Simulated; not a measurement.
**One crystal, many levels of theory: Ta3N5 (Cmcm)**

Wanted: a ladder of band gaps for Ta3N5 (Cmcm), from density functionals to G0W0.

Program: an electronic-structure code. Level of theory: density functionals, hybrids and G0W0, plane waves, PAW. Results are calculated unless marked as measured.

### Step 1. Set-up

It takes space group Cmcm (No. 63, orthorhombic). Conventional cell: a = 3.886 Å, b = 10.212 Å, c = 10.262 Å, α = 90.00°, β = 90.00°, γ = 90.00°. Ta has 6 N at 2.04 to 2.14 Å nearest. Ta has 6 N at 1.96 to 2.24 Å nearest. N has 4 Ta at 2.06 to 2.22 Å nearest. N has 3 Ta at 1.96 to 2.04 Å nearest. N has 4 Ta at 2.03 to 2.24 Å nearest. Farther neighbours and most contacts between anions are not listed.

As a file:

```cif
data_structure
_symmetry_space_group_name_H-M 'P 1'
_symmetry_Int_Tables_number 1
_cell_length_a 5.4631
_cell_length_b 5.4631
_cell_length_c 10.2624
_cell_angle_alpha 90.000
_cell_angle_beta 90.000
_cell_angle_gamma 138.330
_cell_volume 203.63
loop_
_atom_site_label
_atom_site_type_symbol
_atom_site_fract_x
_atom_site_fract_y
_atom_site_fract_z
_atom_site_occupancy
Ta1 Ta 0.80290 0.19710 0.25000 1
Ta2 Ta 0.19710 0.80290 0.75000 1
Ta3 Ta 0.86545 0.13455 0.55906 1
Ta4 Ta 0.13455 0.86545 0.05906 1
Ta5 Ta 0.13455 0.86545 0.44094 1
Ta6 Ta 0.86545 0.13455 0.94094 1
N7 N 0.23678 0.76322 0.25000 1
N8 N 0.76322 0.23678 0.75000 1
N9 N 0.95299 0.04701 0.11949 1
N10 N 0.04701 0.95299 0.61949 1
N11 N 0.04701 0.95299 0.88051 1
N12 N 0.95299 0.04701 0.38051 1
N13 N 0.69138 0.30862 0.07378 1
N14 N 0.30862 0.69138 0.57378 1
N15 N 0.30862 0.69138 0.92622 1
N16 N 0.69138 0.30862 0.42622 1
```

The cell and positions come from the Crystallography Open Database and are kept as given unless a step says otherwise. Spin-orbit coupling is left out unless a step names it. The default PAW set here is soft_2. Its files were made with PBE.

### Step 2. LDA on the 6×6×2 mesh

This step: DFT, LDA, plane waves, PAW.

File input.yaml:

```yaml
crystal:
  lattice:
    - [1.9431, -5.1059, 0.0]
    - [1.9431, 5.1059, 0.0]
    - [0.0, 0.0, 10.2624]
  atoms:
    - { symbol: Ta, position: [0.8029, 0.1971, 0.25] }
    - { symbol: Ta, position: [0.1971, 0.8029, 0.75] }
    - { symbol: Ta, position: [0.86545, 0.13455, 0.55906] }
    - { symbol: Ta, position: [0.13455, 0.86545, 0.05906] }
    - { symbol: Ta, position: [0.13455, 0.86545, 0.44094] }
    - { symbol: Ta, position: [0.86545, 0.13455, 0.94094] }
    - { symbol: "N", position: [0.23678, 0.76322, 0.25] }
    - { symbol: "N", position: [0.76322, 0.23678, 0.75] }
    - { symbol: "N", position: [0.95299, 0.04701, 0.11949] }
    - { symbol: "N", position: [0.04701, 0.95299, 0.61949] }
    - { symbol: "N", position: [0.04701, 0.95299, 0.88051] }
    - { symbol: "N", position: [0.95299, 0.04701, 0.38051] }
    - { symbol: "N", position: [0.69138, 0.30862, 0.07378] }
    - { symbol: "N", position: [0.30862, 0.69138, 0.57378] }
    - { symbol: "N", position: [0.30862, 0.69138, 0.92622] }
    - { symbol: "N", position: [0.69138, 0.30862, 0.42622] }
kpoints:
  mp_grid: { grid: [6, 6, 2] }
  band_path:
    path:
      - [0.0, 0.0, 0.0]
      - [-0.5, 0.5, 0.0]
      - [-0.28620643, 0.71379357, 0.0]
      - [0.28620643, 0.28620643, 0.0]
      - [0.0, 0.0, 0.5]
      - [0.28620643, 0.28620643, 0.5]
      - [-0.28620643, 0.71379357, 0.5]
      - [-0.5, 0.5, 0.5]
      - [0.143103215, 0.143103215, 0.0]
      - [-0.25, 0.25, 0.0]
    npoints: 1
hamiltonian:
  xc: lda
scf:
  occupations: { method: fixed }
  n_extra_bands: 9
output:
  eigenvalues: true
```

The run is started by

```console
> dft run input.yaml --threads 3 --pin off --max-ram 92160MiB --backend cuda --events-out ev --progress --plain --runs-dir out --devices 1 --max-vram 13GiB
```

Numbers of over 12 decimals in the logs are rounded to 6 here.

Log:

```text
scf.n_extra_bands = 9 over 64 filled bands (N_el = 128.0): the run solves 73 bands
GPUs: using 1 of 1 available (devices: 1).
Engine: dft, x86_64-unknown-linux-gnu
Pseudopotentials: kind: paw
Pseudopotential: Ta, paw, valence charge 13, recommended cutoff 420 eV (normal), Ta.paw
Pseudopotential: N, paw, valence charge 5, recommended cutoff 420 eV (normal), N.paw
Functional definition: SPW92
  exchange = slater_x
  correlation = pw_c
device memory: the entry about to start is reckoned to put 5.9 GiB on a device that reports 49.9 GiB free (of which the cap on the GPU budget leaves the run 13.0 GiB)
GPU FFT provider: cuFFT
GPU libraries: cuBLAS 13.8.2, cuFFT 12.4.0, cuSOLVER 12.3.4
Crystal: 16 atoms, lattice volume = 203.632 Å³
Basis set: ecut = 420 eV, 3985 PW (Γ)
Bands: 73, of which v1, the nominal top of the filled ones, is band 64 counted from 1 (63 counted from 0)
Symmetry: 8 space group operations
Space group: Cmcm (ITA 63), of the structure as read, at distance tolerance 5.9e-5 Å
k-points: 26 of 72
Non-local potential: Ta, projectors of the file, l = 0: 3, l = 1: 2, l = 2: 2, l = 3: 1
Non-local potential: N, projectors of the file, l = 0: 2, l = 1: 2, l = 2: 1
PAW form: soft (Blöchl's): semilocal exchange-correlation on the pseudo side does not see the compensation charge
PAW frozen core: Ta, regenerated for the run's functional, and the local potential with it (the file was generated under x = pbe(κ = 0.804, μ = 0.219515), c = pbe(β = 0.066725))
PAW frozen core: N, regenerated for the run's functional, and the local potential with it (the file was generated under x = pbe(κ = 0.804, μ = 0.219515), c = pbe(β = 0.066725))
PAW one-centre angular grid: Ta, 590 points (default); XC on 64 Gauss nodes
PAW one-centre angular grid: N, 110 points (default); XC on 64 Gauss nodes
Initial density: superposition of atomic densities (neutral atoms: chi_scale 0, normalization atom), corrected by the library's trained network
Initial wavefunctions: pseudopotential atomic-orbital guess
GPU buffer pool allocated for 115200 grid points (all kernels)
GPU transforms: local potential and band sums: pruned to the plane-wave sphere, on 40×40×72
Functional: x = slater, c = lda
SCF iter   1: F=—  HF=-61852.928812 eV  |F-HF|=—  |Δ(HF+E_count)|=         —  Δρ=1.23e-2  dr2=2.89e-1  ethr=1.77e-3  ⟨swp⟩=5.0  Hψ=6791  notcnv=0  defer=169
preconditioner: auto → Resta (q_TF=auto, 2.525 Å⁻¹)  ε∞=8.6  [insulator: Δε(μ)=1.003 eV  Ē_g=8.468 eV  n_scr=56 (ndim 8)  ℏωp=23.3 eV  f_vac=0.062  ε∞_Penn≈8.6]
SCF iter   2: F=—  HF=-61852.863447 eV  |F-HF|=—  |Δ(HF+E_count)|=   6.54e-2  Δρ=4.41e-3  dr2=1.94e-2  ethr=2.26e-4  ⟨swp⟩=2.0  Hψ=3303  notcnv=0  defer=182
SCF iter   3: F=—  HF=-61852.860020 eV  |F-HF|=—  |Δ(HF+E_count)|=   3.43e-3  Δρ=2.31e-3  dr2=6.87e-3  ethr=1.51e-5  ⟨swp⟩=2.0  Hψ=2538  notcnv=0  defer=182
SCF iter   4: F=—  HF=-61852.858521 eV  |F-HF|=—  |Δ(HF+E_count)|=   1.50e-3  Δρ=3.75e-4  dr2=5.15e-4  ethr=5.36e-6  ⟨swp⟩=2.0  Hψ=2750  notcnv=0  defer=182
SCF iter   5: F=—  HF=-61852.858528 eV  |F-HF|=—  |Δ(HF+E_count)|=   7.57e-6  Δρ=2.23e-4  dr2=1.28e-4  ethr=4.02e-7  ⟨swp⟩=2.0  Hψ=2770  notcnv=0  defer=163
SCF iter   6: F=—  HF=-61852.858171 eV  |F-HF|=—  |Δ(HF+E_count)|=   3.57e-4  Δρ=8.15e-5  dr2=2.86e-5  ethr=9.98e-8  ⟨swp⟩=2.1  Hψ=2435  notcnv=0  defer=96
SCF iter   7: F=—  HF=-61852.858523 eV  |F-HF|=—  |Δ(HF+E_count)|=   3.52e-4  Δρ=2.48e-5  dr2=2.57e-6  ethr=2.23e-8  ⟨swp⟩=2.0  Hψ=2523  notcnv=0  defer=80
SCF iter   8: F=—  HF=-61852.858523 eV  |F-HF|=—  |Δ(HF+E_count)|=   2.41e-7  Δρ=1.08e-5  dr2=3.15e-7  ethr=2.01e-9  ⟨swp⟩=2.0  Hψ=2781  notcnv=0  defer=80
SCF iter   9: F=—  HF=-61852.858523 eV  |F-HF|=—  |Δ(HF+E_count)|=   1.20e-8  Δρ=6.77e-6  dr2=1.06e-7  ethr=7.81e-11  ⟨swp⟩=12.3  Hψ=6567  notcnv=0
SCF iter  10: F=-61852.858523 eV  HF=-61852.858523 eV  |F-HF|=5.82e-11  |Δ(HF+E_count)|=   1.43e-8  Δρ=1.36e-6  dr2=5.56e-9  ethr=7.81e-11  ⟨swp⟩=2.3  Hψ=3073  notcnv=0
SCF 1 converged in 10 iterations: F = -61852.858523 eV  dr2 = 5.56e-9
[...]
device memory: the entry about to start is reckoned to put 3.9 GiB on a device that reports 47.2 GiB free (of which the cap on the GPU budget leaves the run 13.0 GiB)
NSCF: frozen V_eff on 10 k-points
SCF converged after 10 iterations
Free energy (F): -61852.858523 eV
Harris-Foulkes:  -61852.858523 eV  (|F-HF|=5.82e-11)
Internal energy: -61852.858523 eV  (E = F + TS)
E sigma→0 (E₀):  -61852.858523 eV
Fermi energy:    11.591195 eV
--- Per-component energies (eV) ---
  E_band       = -1031.766098
  E_kinetic    = 3488.695091
  E_local      = -7509.365821  (includes V_loc(G=0)·N_el)
  E_nonlocal   = 591.537507
  E_hartree    = 2642.403831
  E_xc         = -1890.709287
  E_vxc        = -1977.762161  (∫ρ·V_xc dr)
  E_paw        = -50074.336867  (= ΣΔE_a)
  E_vpaw       = -909.679906  (= ΣTr[D̂ρ^β])
  E_aug_tail   = 0.001703  (compensation charges beyond the density's cutoff)
  E_ewald      = -9103.438537
  E_core_change = 2.353857  (= ΣΔE_core)
  E_smearing   = -0.000000  (= −TS)
  E_closure    = 0.000000  (closes the sum)
  Σ components = -61852.858523   (vs F -61852.858523, Δ=0.00e0)
--- Band table (eV; the first three rows and the last of 26) ---
  k-point 0: bands = [... 60 lower, 10.7773, 11.0958, 11.3161, 11.5795, 12.9721, 13.2894, 13.6745, 13.9782, ... 5 higher]
  k-point 1: bands = [... 60 lower, 10.8898, 10.8898, 11.0523, 11.0523, 13.1615, 13.1615, 14.0517, 14.0517, ... 5 higher]
  k-point 2: bands = [... 60 lower, 10.7019, 10.9157, 10.9995, 11.4827, 13.5549, 13.7040, 13.8714, 14.2504, ... 5 higher]
  k-point 25: bands = [... 60 lower, 10.4123, 10.4123, 11.0147, 11.0147, 13.1072, 13.1072, 14.2469, 14.2469, ... 5 higher]
```

Run time: 4.2 s. Hardware: 1 × NVIDIA H100 80GB HBM3 (shared by 6 runs) with 3 threads of AMD EPYC 7R13 (Zen 3), shared host; peak memory 0.92 GiB.

The column dr2 measures how far the density is from self-consistency, as an energy; F and HF (Harris–Foulkes) agree once it is small.

This step gave:

```
gap                  : 1.087 eV
valence top at       : k = (0.143, 0.143, 0.000)
conduction bottom at : Y
least direct gap     : 1.364 eV
```

Over mesh and listed points the gap is 1.087 eV, from k = (0.143, 0.143, 0.000) to k = (-0.500, 0.500, 0.000). The least direct gap found is 1.364 eV, at k = (-0.250, 0.250, 0.000). On the 6×6×2 mesh alone the same run gives 1.139 eV, so that mesh misses an edge of LDA: 1.139 − 1.087 = +0.052 eV.

### Step 3. r2SCAN on the 6×6×2 mesh

Levels along a band path and on the mesh show where this functional puts the band edges.

This step: DFT, r2SCAN, plane waves, PAW.

input.yaml, as its differences from that of step 2:

```diff
@@ -26,17 +26,11 @@
     path:
-      - [0.0, 0.0, 0.0]
-      - [-0.5, 0.5, 0.0]
-      - [-0.28620643, 0.71379357, 0.0]
-      - [0.28620643, 0.28620643, 0.0]
-      - [0.0, 0.0, 0.5]
-      - [0.28620643, 0.28620643, 0.5]
-      - [-0.28620643, 0.71379357, 0.5]
-      - [-0.5, 0.5, 0.5]
-      - [0.143103215, 0.143103215, 0.0]
-      - [-0.25, 0.25, 0.0]
-    npoints: 1
+      - [[0.0, 0.0, 0.0], [-0.5, 0.5, 0.0], [-0.28620643, 0.71379357, 0.0]]
+      - [[0.28620643, 0.28620643, 0.0], [0.0, 0.0, 0.0], [0.0, 0.0, 0.5], [0.28620643, 0.28620643, 0.5]]
+      - [[-0.28620643, 0.71379357, 0.5], [-0.5, 0.5, 0.5], [-0.5, 0.5, 0.0]]
+      - [[0.0, 0.0, 0.0], [0.0, 0.5, 0.0], [0.0, 0.5, 0.5], [0.0, 0.0, 0.5], [-0.5, 0.5, 0.5]]
+    npoints: 10
 hamiltonian:
-  xc: lda
+  xc: r2scan
 scf:
-  occupations: { method: fixed }
+  occupations: { method: fermi_dirac, width: 0.02 }
   n_extra_bands: 9
@@ -44 +38,5 @@
   eigenvalues: true
+  write_density: true
+  write_potential: true
+  elf: true
+  volumetric_format: npy
```

Log:

```text
[...]
GPUs: using 1 of 1 available (devices: 1).
[...]
GPU FFT provider: cuFFT
GPU libraries: cuBLAS 13.8.2, cuFFT 12.4.0, cuSOLVER 12.3.4
Crystal: 16 atoms, lattice volume = 203.632 Å³
Basis set: ecut = 500 eV, 5109 PW (Γ), exchange–correlation on 160×160×300 points (64 copies of the dense FFT grid, shifted against one another)
Bands: 73, of which v1, the nominal top of the filled ones, is band 64 counted from 1 (63 counted from 0)
Symmetry: 8 space group operations
[...]
k-points: 26 of 72
[...]
GPU buffer pool allocated for 120000 grid points (all kernels)
[...]
SCF iter   1: F=—  HF=-63534.163451 eV  |F-HF|=—  |Δ(HF+E_count)|=         —  Δρ=1.29e-2  dr2=3.67e-1  dr2_τ=1.47e0  ethr=1.77e-3  ⟨swp⟩=8.1  Hψ=7937  notcnv=0  defer=1
[...]
SCF iter   8: F=-63534.391494 eV  HF=-63534.391494 eV  |F-HF|=4.35e-9  |Δ(HF+E_count)|=   3.96e-7  Δρ=4.72e-6  dr2=8.32e-8  dr2_τ=1.42e-8  ethr=7.81e-11  ⟨swp⟩=10.2  Hψ=6397  notcnv=0
SCF 1 converged in 8 iterations: F = -63534.391494 eV  dr2 = 8.32e-8
[...]
NSCF: frozen V_eff on 114 k-points
SCF converged after 8 iterations
Free energy (F): -63534.391494 eV
[...]
Internal energy: -63534.391494 eV  (E = F + TS)
E sigma→0 (E₀):  -63534.391494 eV
Fermi energy:    12.521594 eV
[...]
--- Band table (eV; the first three rows and the last of 26) ---
  k-point 0: bands = [... 60 lower, 10.8794, 11.1769, 11.4183, 11.7103, 13.5383, 13.8314, 14.2204, 14.5597, ... 5 higher]
  k-point 1: bands = [... 60 lower, 10.9684, 10.9684, 11.1615, 11.1615, 13.7070, 13.7070, 14.6004, 14.6004, ... 5 higher]
  k-point 2: bands = [... 60 lower, 10.7904, 11.0233, 11.1313, 11.6085, 14.1061, 14.2551, 14.4122, 14.8203, ... 5 higher]
  k-point 25: bands = [... 60 lower, 10.5031, 10.5031, 11.1009, 11.1009, 13.6562, 13.6562, 14.7746, 14.7746, ... 5 higher]
```

Elapsed: 13 s, on 1 × NVIDIA H100 80GB HBM3 (shared by 6 runs) with 3 threads; peak memory 1.4 GiB.

Numbers from this step:

| Item | Value |
| --- | --- |
| filled bands | 64 |
| gap | 1.545 eV |
| valence top at | k = (0.143, 0.143, 0.000) |
| conduction bottom at | Y |
| least direct gap | 1.805 eV |

Over mesh and path the gap is 1.545 eV, from k = (0.143, 0.143, 0.000) to k = (-0.500, 0.500, 0.000). The least direct gap found is 1.805 eV, at k = (-0.250, 0.250, 0.000). On the 6×6×2 mesh alone the same run gives 1.592 eV, so that mesh misses an edge of r2SCAN: 1.592 − 1.545 = +0.047 eV. r2SCAN against LDA: 1.545 − 1.087 = +0.458 eV. The runs also differ in plane-wave cutoff (420 eV and 500 eV), so how much of this comes from the functional alone is not known.

### Step 4. r2SCAN+SOC on the 6×6×2 mesh

This run has two-component orbitals with spin-orbit coupling.

This step: DFT, r2SCAN with spin-orbit coupling, plane waves, PAW.

input.yaml, the sections that differ from step 3:

```yaml
kpoints:
  mp_grid: { grid: [6, 6, 2] }
  band_path:
    path:
      - [0.0, 0.0, 0.0]
      - [-0.5, 0.5, 0.0]
      - [-0.28620643, 0.71379357, 0.0]
      - [0.28620643, 0.28620643, 0.0]
      - [0.0, 0.0, 0.5]
      - [0.28620643, 0.28620643, 0.5]
      - [-0.28620643, 0.71379357, 0.5]
      - [-0.5, 0.5, 0.5]
      - [0.143103215, 0.143103215, 0.0]
      - [-0.25, 0.25, 0.0]
    npoints: 1
scf:
  occupations: { method: fixed }
  n_extra_bands: 18
magnetization:
  noncollinear: true
  spin_orbit: true
output:
  eigenvalues: true
# crystal, hamiltonian: as in step 3
```

Log:

```text
[...]
GPUs: using 1 of 1 available (devices: 1).
[...]
non-collinear run that drives no moment, with spin-orbit: no starting moment large enough to seed its density (crystal.atoms[].spin), no starting occupations that ask for one, no magnetisation constraint and no magnetic field, so the semilocal B_xc is pinned to zero
[...]
GPU FFT provider: cuFFT
[...]
k-point 0: bands = [... 124 lower, 11.3775, 11.3775, 11.7282, 11.7282, 13.5405, 13.5405, 13.8203, 13.8203, ... 14 higher]
  k-point 1: bands = [... 124 lower, 11.1814, 11.1814, 11.1814, 11.1814, 13.7020, 13.7020, 13.7020, 13.7020, ... 14 higher]
  k-point 2: bands = [... 124 lower, 11.1350, 11.1350, 11.6106, 11.6106, 14.0935, 14.0935, 14.2376, 14.2376, ... 14 higher]
  k-point 25: bands = [... 124 lower, 11.0995, 11.0995, 11.0995, 11.0995, 13.6580, 13.6580, 13.6580, 13.6580, ... 14 higher]
[key lines of the parts left out:]
SCF converged after 11 iterations
Magnetization: |M| = 0.0000 μB,  M = (+0.0000, +0.0000, +0.0000) μB
Free energy (F): -63390.727512 eV
Fermi energy:    11.728192 eV
```

The job ended after 24 s (1 × NVIDIA H100 80GB HBM3 (shared by 6 runs) with 3 threads; peak memory 1.6 GiB).

This step gave:

- gap: 1.558 eV
- valence top at: k = (0.143, 0.143, 0.000)
- conduction bottom at: Y
- least direct gap: 1.799 eV

Over mesh and listed points the gap is 1.558 eV, from k = (0.143, 0.143, 0.000) to k = (-0.500, 0.500, 0.000). The least direct gap found is 1.799 eV, at k = (0.167, -0.167, 0.000). On the 6×6×2 mesh alone the same run gives 1.590 eV, so that mesh misses an edge of r2SCAN+SOC: 1.590 − 1.558 = +0.032 eV. r2SCAN+SOC against r2SCAN: 1.558 − 1.545 = +0.013 eV, with the same mesh, set of files (read in its fully relativistic form for the spin-orbit run) and cutoff, and both edges at the same k points. The spin-orbit run sees mesh and listed points alone, so its gap is an upper bound: the coupling can move an edge off these points, and the change over the zone, its sign included where it is small, is not known.

### Step 5. HSE06 on the 4×4×2 mesh

HSE06 mixes in a quarter of exact exchange at short range.

This step: DFT, HSE06, plane waves, PAW.

input.yaml, as its differences from that of step 4:

```diff
@@ -23,3 +23,3 @@
 kpoints:
-  mp_grid: { grid: [6, 6, 2] }
+  mp_grid: { grid: [4, 4, 2] }
   band_path:
@@ -38,9 +38,6 @@
 hamiltonian:
-  xc: r2scan
+  xc: hse06
 scf:
   occupations: { method: fixed }
-  n_extra_bands: 18
-magnetization:
-  noncollinear: true
-  spin_orbit: true
+  n_extra_bands: 9
 output:
```

Log:

```text
[...]
GPUs: using 1 of 1 available (devices: 1).
[...]
davidson cushion auto → on  (no smearing: the cushion is to keep the highest requested band from converging to the state above it; pin scf.eigensolver.cushion to override)
[...]
GPU FFT provider: cuFFT
GPU libraries: cuBLAS 13.8.2, cuFFT 12.4.0, cuSOLVER 12.3.4
Crystal: 16 atoms, lattice volume = 203.632 Å³
Basis set: ecut = 420 eV, 3985 PW (Γ)
[...]
Fermi energy:    11.349404 eV
[...]
--- Band table (eV; the first three rows and the last of 14) ---
  k-point 0: bands = [... 60 lower, 10.4435, 10.7538, 10.9694, 11.3494, 13.8263, 14.1257, 14.5466, 14.9565, ... 5 higher]
  k-point 1: bands = [... 60 lower, 10.5323, 10.5323, 10.7103, 10.7103, 13.9947, 13.9947, 14.9526, 14.9526, ... 5 higher]
  k-point 2: bands = [... 60 lower, 10.3421, 10.5650, 10.6683, 11.2217, 14.3499, 14.9879, 15.1344, 15.3686, ... 5 higher]
  k-point 13: bands = [... 60 lower, 10.0091, 10.0091, 10.6725, 10.6725, 13.9404, 13.9404, 15.1276, 15.1276, ... 5 higher]
[key lines of the parts left out:]
Free energy (F): -63453.117462 eV
```

Wall time 92 s (1 × NVIDIA H100 80GB HBM3 (shared by 6 runs) with 3 threads); peak memory 1.7 GiB; 2.7 min of CPU time.

This step gave:

```yaml
gap: 2.209 eV
valence_top_at: k = (0.143, 0.143, 0.000)
conduction_bottom_at: Y
least_direct_gap: 2.448 eV
exact_exchange_fraction: 0.25
```

Over mesh and listed points the gap is 2.209 eV, from k = (0.143, 0.143, 0.000) to k = (-0.500, 0.500, 0.000). The least direct gap found is 2.448 eV, at k = (-0.250, 0.250, 0.000). On the 4×4×2 mesh alone the same run gives 2.229 eV, so that mesh misses an edge of HSE06: 2.229 − 2.209 = +0.020 eV. HSE06 against LDA: 2.209 − 1.087 = +1.122 eV. The runs also differ in mesh (6×6×2 and 4×4×2), so how much of this comes from the functional alone is not known.

[end of part 1 of 2]

[Paths, hosts, dates, memory and timing lines, banners, echoed tables and standing remarks are left out of the program output.]

[Logs are printed without paths, hosts, clocks, repeated set-up lines and the standing remarks that a program may print on its own settings, such as how far it seeks lower states.]

[Runs of the session that timed out or met a known fault of the program may be left out.]

[Cells called generated may have been cut or substituted from an entry of the Crystallography Open Database or the Materials Project.]

[Hosts, paths, dates, database ids (printed as entryN), source tags and the programs' standing remarks are cut or masked in the printed files.]

[Where an RPA ε∞ is given, it is that of the G0W0 mesh and is not shown converged in it. Names of k-points follow the symmetry that the program found, which can be lower than the space group named. Band edges on a path are those of the sampled points; other points can move an edge, and change direct to indirect where valleys lie close.]

[Hybrid gaps are those of their k-mesh and are not shown converged in it.]
